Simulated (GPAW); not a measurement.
# How BeSe absorbs and reflects light

Aim: the dielectric function of BeSe, and the optical constants that follow from it. The cell comes from an older database entry, whose edges can differ from later determinations, mostly by under a per cent.

Calculated with GPAW 26.7.0; DFT, PBE, plane-wave PAW (GPAW data sets), scalar-relativistic, RPA, optical limit.

The database entry behind the starting cell differs from later determinations by our own check (about 1.3 % short), so it need not match the best structure at ambient conditions.

**1. The structure**

Symmetry: F-43m, No. 216, cubic system. The conventional cell has a = 5.070 Å, b = 5.070 Å, c = 5.070 Å, α = 90.00°, β = 90.00°, γ = 90.00°. Se has 4 Be at 2.20 Å nearest. Be has 4 Se at 2.20 Å nearest. Farther neighbours and most contacts between anions are not listed.

As a file:

```xyz
2
Lattice="0.0000 2.5350 2.5350 2.5350 0.0000 2.5350 2.5350 2.5350 0.0000" Properties=species:S:1:pos:R:3 pbc="T T T"
Se    3.8025    3.8025    3.8025
Be    0.0000    0.0000    0.0000
```

**2. Bands for the response**

At the fixed density, many empty bands are solved on the mesh of the response, since the spectrum sums over them.

This step: DFT, PBE, plane-wave PAW (GPAW data sets), scalar-relativistic, bands at fixed density (GPAW 26.7.0).

File nscf.py:

```python
from ase.dft.bandgap import bandgap
from gpaw import GPAW, FermiDirac

calc = GPAW('gs.gpw').fixed_density(kpts={'size': (16, 16, 16), 'gamma': True}, nbands=22, convergence={'bands': 16},
                                    occupations=FermiDirac(0.001), txt='nscf.txt')
print('gap (eV)', bandgap(calc, output=None)[0])
print('direct gap (eV)', bandgap(calc, direct=True, output=None)[0])
calc.write('full.gpw', mode='all')
```

Command:

```console
OMP_NUM_THREADS=1 python nscf.py
```

Numbers of over 12 decimals in the logs are rounded to 6 here.

The program printed:

```text
Diagonalizing LCAO Hamiltonian
Converting LCAO to pw mode
convergence criteria:
- Maximum integral of absolute [eigenst]ate change: 4e-08 eV^2 / valence electron
maximum number of iterations: 150

SCF iterations
|iter     |      energy | eigst |  dens |
|iter:   1||             | +2.72 |       |
|iter:   2||             | +1.17 |       |
|iter:   3||             | -1.14 |       |
|iter:   4||             | -2.75 |       |
|iter:   5||             | -4.56 |       |
|iter:   6||             | -5.86 |       |
|iter:   7||             | -7.38 |       |
|iter:   8||             | -8.32c|       |
SCF steps: 8
  __  _  _
 | _ |_)|_||  |
 |__||  | ||/\| - 26.7.0

Versions:
  Python: 3.12.14
  ASE:    3.29.0
  Numpy:  2.5.5
  Scipy:  1.18.1
  Libxc:  7.0.0

Input parameters:
  mode=PW(ecut=400.0),
  convergence={'bands': 16},
  gpts=array([18, 18, 18]),
  kpts=MonkhorstPack(size=(16, 16, 16), gamma=True),
  maxiter=150,
  nbands=22,
  occupations=Occupations(name='fermi-dirac', width=0.001, fixmagmom=False),
  parallel={},
  xc=XC(name='PBE')

--- standard output ---
gap (eV) 2.528309
direct gap (eV) 4.704882
```

Run time: 35 s. Hardware: 1 thread of Arm Neoverse V1, shared host; peak memory 0.17 GiB.

Numbers from this step:

* gap on the k-mesh: 2.528 eV
* direct gap on the mesh: 4.705 eV

**3. Dielectric function, RPA**

Local fields let the induced charge screen the field inside the cell, which as a rule lowers ε, most along directions where the density is uneven.

This step: DFT, PBE, plane-wave PAW (GPAW data sets), scalar-relativistic, RPA, optical limit (GPAW 26.7.0).

File df.py:

```python
from gpaw.response.df import DielectricFunction

df = DielectricFunction('full.gpw', frequencies={'type': 'nonlinear', 'domega0': 0.03, 'omega2': 8},
                        ecut=50,
                        eta=0.05,
                        nbands=16,
                        txt='df.txt')
for direction in ['x']:
    df.get_dielectric_function(xc='RPA', direction=direction, filename=f'df_{direction}.csv')
```

Command:

```console
OMP_NUM_THREADS=1 python df.py
```

The program printed:

```text
Using integrator: PointIntegrator
NonLinearFrequencyDescriptor(from 0.000 to 42.921 eV, 445 points)
Nonperiodic BCs:  [False False False]
Using integrator: PointIntegrator
NonLinearFrequencyDescriptor(from 0.000 to 42.921 eV, 445 points)
Nonperiodic BCs:  [False False False]

Calculating chi0 body with:
    Ground state adapter containing:
    Number of spins: 1
    Number of kpoints: 4096
    Number of irreducible kpoints: 145
    Number of completely occupied states: 4
    Number of partially occupied states: 4

    Linear response parametrization:
    q_c: [0.0, 0.0, 0.0]
    Number of frequency points: 445
    Planewave cutoff: 50.0
    Number of bands: 16
    Number of planewaves: 27
    Broadening (eta): 0.05

Integrating chi0 body.

Symmetries of q_c:
    Direct symmetries (Uq -> q): 24
    Indirect symmetries (TUq -> q): 24
In total 48 allowed symmetries.

145 groups of equivalent kpoints. 96.4599609375% reduction.

Integral kind: spectral function

Calculating chi0 optical extensions with:
    Ground state adapter containing:
    Number of spins: 1
    Number of kpoints: 4096
    Number of irreducible kpoints: 145
    Number of completely occupied states: 4
    Number of partially occupied states: 4

    Linear response parametrization:
    Number of frequency points: 445
    Planewave cutoff: 50.0
    Number of bands: 16
    Number of planewaves: 27
    Broadening (eta): 0.05
Integrating chi0 head and wings.

Symmetries of q_c:
    Direct symmetries (Uq -> q): 24
    Indirect symmetries (TUq -> q): 24
In total 48 allowed symmetries.

145 groups of equivalent kpoints. 96.4599609375% reduction.

Integral kind: spectral function wings
```

The job ended after 5.7 s (1 thread; peak memory 0.18 GiB).

Numbers from this step:

| Item | Value |
| --- | --- |
| electronic dielectric constant ε∞, mean over x, y and z (by symmetry where fewer were run) | 5.648 |

The Im ε, E ∥ x has structure finer than the step of the table below, so its rows give means over 0.5 eV, whole bins alone (the curve runs from 0 to 19.9 eV). Peaks (eV: height): 6.33: 21.2, 6.71: 18.3, 7.85: 10.8.

Sum at mesh points, not converged in k; values under the direct gap are tails of Lorentzian lines. Table of Im ε, E ∥ x by photon energy; means over each step:

```tsv
photon energy (eV)	Im ε, E ∥ x
0.5	0.00497
1.0	0.0103
1.5	0.0165
2.0	0.0243
2.5	0.0348
3.0	0.0503
3.5	0.0759
4.0	0.128
4.5	0.386
5.0	3.12
5.5	8.36
6.0	14.1
6.5	17.1
7.0	10.3
7.5	9.16
8.0	7.73
8.5	6.30
9.0	3.71
9.5	3.90
10.0	3.43
10.5	1.76
11.0	2.24
11.5	2.12
12.0	1.67
12.5	1.39
13.0	1.45
13.5	1.20
14.0	1.05
14.5	0.927
15.0	0.836
15.5	0.638
16.0	0.753
16.5	0.579
17.0	0.516
17.5	0.560
18.0	0.490
18.5	0.466
19.0	0.422
19.5	0.487
```

The reflectivity at normal incidence, E ∥ x has structure finer than the step of the table below, so its rows give means over 0.5 eV, whole bins alone (the curve runs from 0 to 19.9 eV). Peaks (eV: height): 6.39: 52.8, 6.82: 58.3, 7.97: 59.4, 8.77: 59.8, 10.17: 60.4, 11.94: 52.5, 15.15: 46.0.

Sum at mesh points, not converged in k. The reflectivity at normal incidence, E ∥ x by photon energy; means over each step:

photon energy (eV), reflectivity at normal incidence, E ∥ x (%) and a bar from the least value:
```
      0.5       16.7 #
      1.0       16.9 #
      1.5       17.3 #
      2.0       17.9 ##
      2.5       18.7 ##
      3.0       19.9 ###
      3.5       21.4 #####
      4.0       23.7 #######
      4.5       27.6 ##########
      5.0       33.0 ##############
      5.5       38.3 ###################
      6.0       42.7 #######################
      6.5       49.0 ############################
      7.0       48.9 ############################
      7.5       42.2 ######################
      8.0       50.9 ##############################
      8.5       49.0 ############################
      9.0       49.3 ############################
      9.5       42.0 ######################
     10.0       51.2 ##############################
     10.5       51.0 ##############################
     11.0       37.1 ##################
     11.5       39.2 ####################
     12.0       44.7 ########################
     12.5       40.4 #####################
     13.0       35.6 #################
     13.5       40.9 #####################
     14.0       37.1 ##################
     14.5       37.2 ##################
     15.0       38.6 ###################
     15.5       33.9 ###############
     16.0       30.3 ############
     16.5       33.2 ###############
     17.0       26.4 #########
     17.5       23.6 ######
     18.0       22.4 #####
     18.5       20.8 ####
     19.0       17.9 ##
     19.5       16.1
```

The Im ε, E ∥ x has structure finer than the step of the table below, so its rows give means over 1 eV, whole bins alone (the curve runs from 0 to 19.9 eV). Peaks (eV: height): without local fields 6.3: 27.2; with local fields 6.3: 21.2, 6.7: 18.3, 7.8: 10.8.

Sum at mesh points, not converged in k; values under the direct gap are tails of Lorentzian lines. Table of Im ε, E ∥ x by photon energy; means over each step:

```tsv
photon energy (eV)	without local fields	with local fields
1	0.0129	0.0104
2	0.0307	0.0246
3	0.0646	0.0515
4	0.178	0.141
5	4.33	3.31
6	18.7	14.1
7	13.5	11.3
8	8.78	7.96
9	4.15	4.30
10	2.87	3.20
11	2.04	2.05
12	1.55	1.74
13	1.24	1.38
14	0.877	1.04
15	0.663	0.794
16	0.611	0.692
17	0.489	0.540
18	0.428	0.503
19	0.388	0.449
```

The loss function −Im 1/ε at q → 0, E ∥ x has structure finer than the step of the table below, so its rows give means over 0.5 eV, whole bins alone (the curve runs from 0 to 19.9 eV). Peaks (eV: height): 15.63: 1.37, 17.94: 2.32, 18.62: 2.33, 18.97: 2.58, 19.69: 2.46.

Sum at mesh points, not converged in k; values under the direct gap are tails of Lorentzian lines. Loss function −Im 1/ε at q → 0, E ∥ x against energy loss; means over each step:

```tsv
energy loss (eV)	loss function −Im 1/ε at q → 0, E ∥ x
0.5	1.5e-4
1.0	3.1e-4
1.5	4.8e-4
2.0	6.5e-4
2.5	8.5e-4
3.0	0.00108
3.5	0.00137
4.0	0.00180
4.5	0.00334
5.0	0.0168
5.5	0.0296
6.0	0.0436
6.5	0.0568
7.0	0.0948
7.5	0.109
8.0	0.108
8.5	0.124
9.0	0.173
9.5	0.205
10.0	0.169
10.5	0.269
11.0	0.344
11.5	0.339
12.0	0.347
12.5	0.455
13.0	0.505
13.5	0.507
14.0	0.641
14.5	0.718
15.0	0.759
15.5	1.17
16.0	1.09
16.5	1.35
17.0	1.80
17.5	1.73
18.0	2.02
18.5	2.14
19.0	2.28
19.5	1.98
```

From ε follow the optical constants at some laser and lamp lines:

```tsv
wavelength (nm)	n	k	R (%)	1/α
1550	2.39	0.002	16.8	73 µm
1064	2.41	0.003	17.0	33 µm
633	2.46	0.005	17.8	11 µm
532	2.50	0.006	18.4	6.9 µm
450	2.56	0.008	19.2	4.4 µm
405	2.62	0.010	20.0	3.2 µm
248	3.66	0.415	33.1	48 nm
```

Below the direct gap, k and the depth come from the tails of the Lorentzian lines, not from transitions.

Rows near the edge hang on the gap, which this functional as a rule makes too small, and phonon-assisted absorption is left out.

**4. Summary of results**

* electronic dielectric constant ε∞, mean over x, y and z (by symmetry where fewer were run) (RPA): 5.65

What this shows: At this level (PBE, RPA) BeSe has ε∞ = 5.65 and n = 2.39 at 1550 nm. On the mesh the gap is 2.53 eV and the least direct gap 4.70 eV, so on this mesh the band edges lie at different points. Local fields change the static value along x from 6.43 to 5.65 (-12 %). Excitons and phonon-assisted transitions are missing; PBE gaps are as a rule too small, which pulls the onset down and ε∞ up. The sum runs over mesh points 0.13 Å⁻¹ apart with no interpolation, so peaks are partly noise of the mesh and static values carry its error. Besides steps told in other documents, this task had 1 run with a known fault of program or setting; those not told in a step above aren't shown.

[Machine, clock and banner lines and Python warnings are left out of the logs.]

[Logs are printed without paths, hosts, clocks, repeated set-up lines and the standing remarks that a program may print on its own settings, such as how far it seeks lower states.]

[Hosts, paths, dates, database ids (printed as entryN), source tags and the programs' standing remarks are cut or masked in the printed files.]
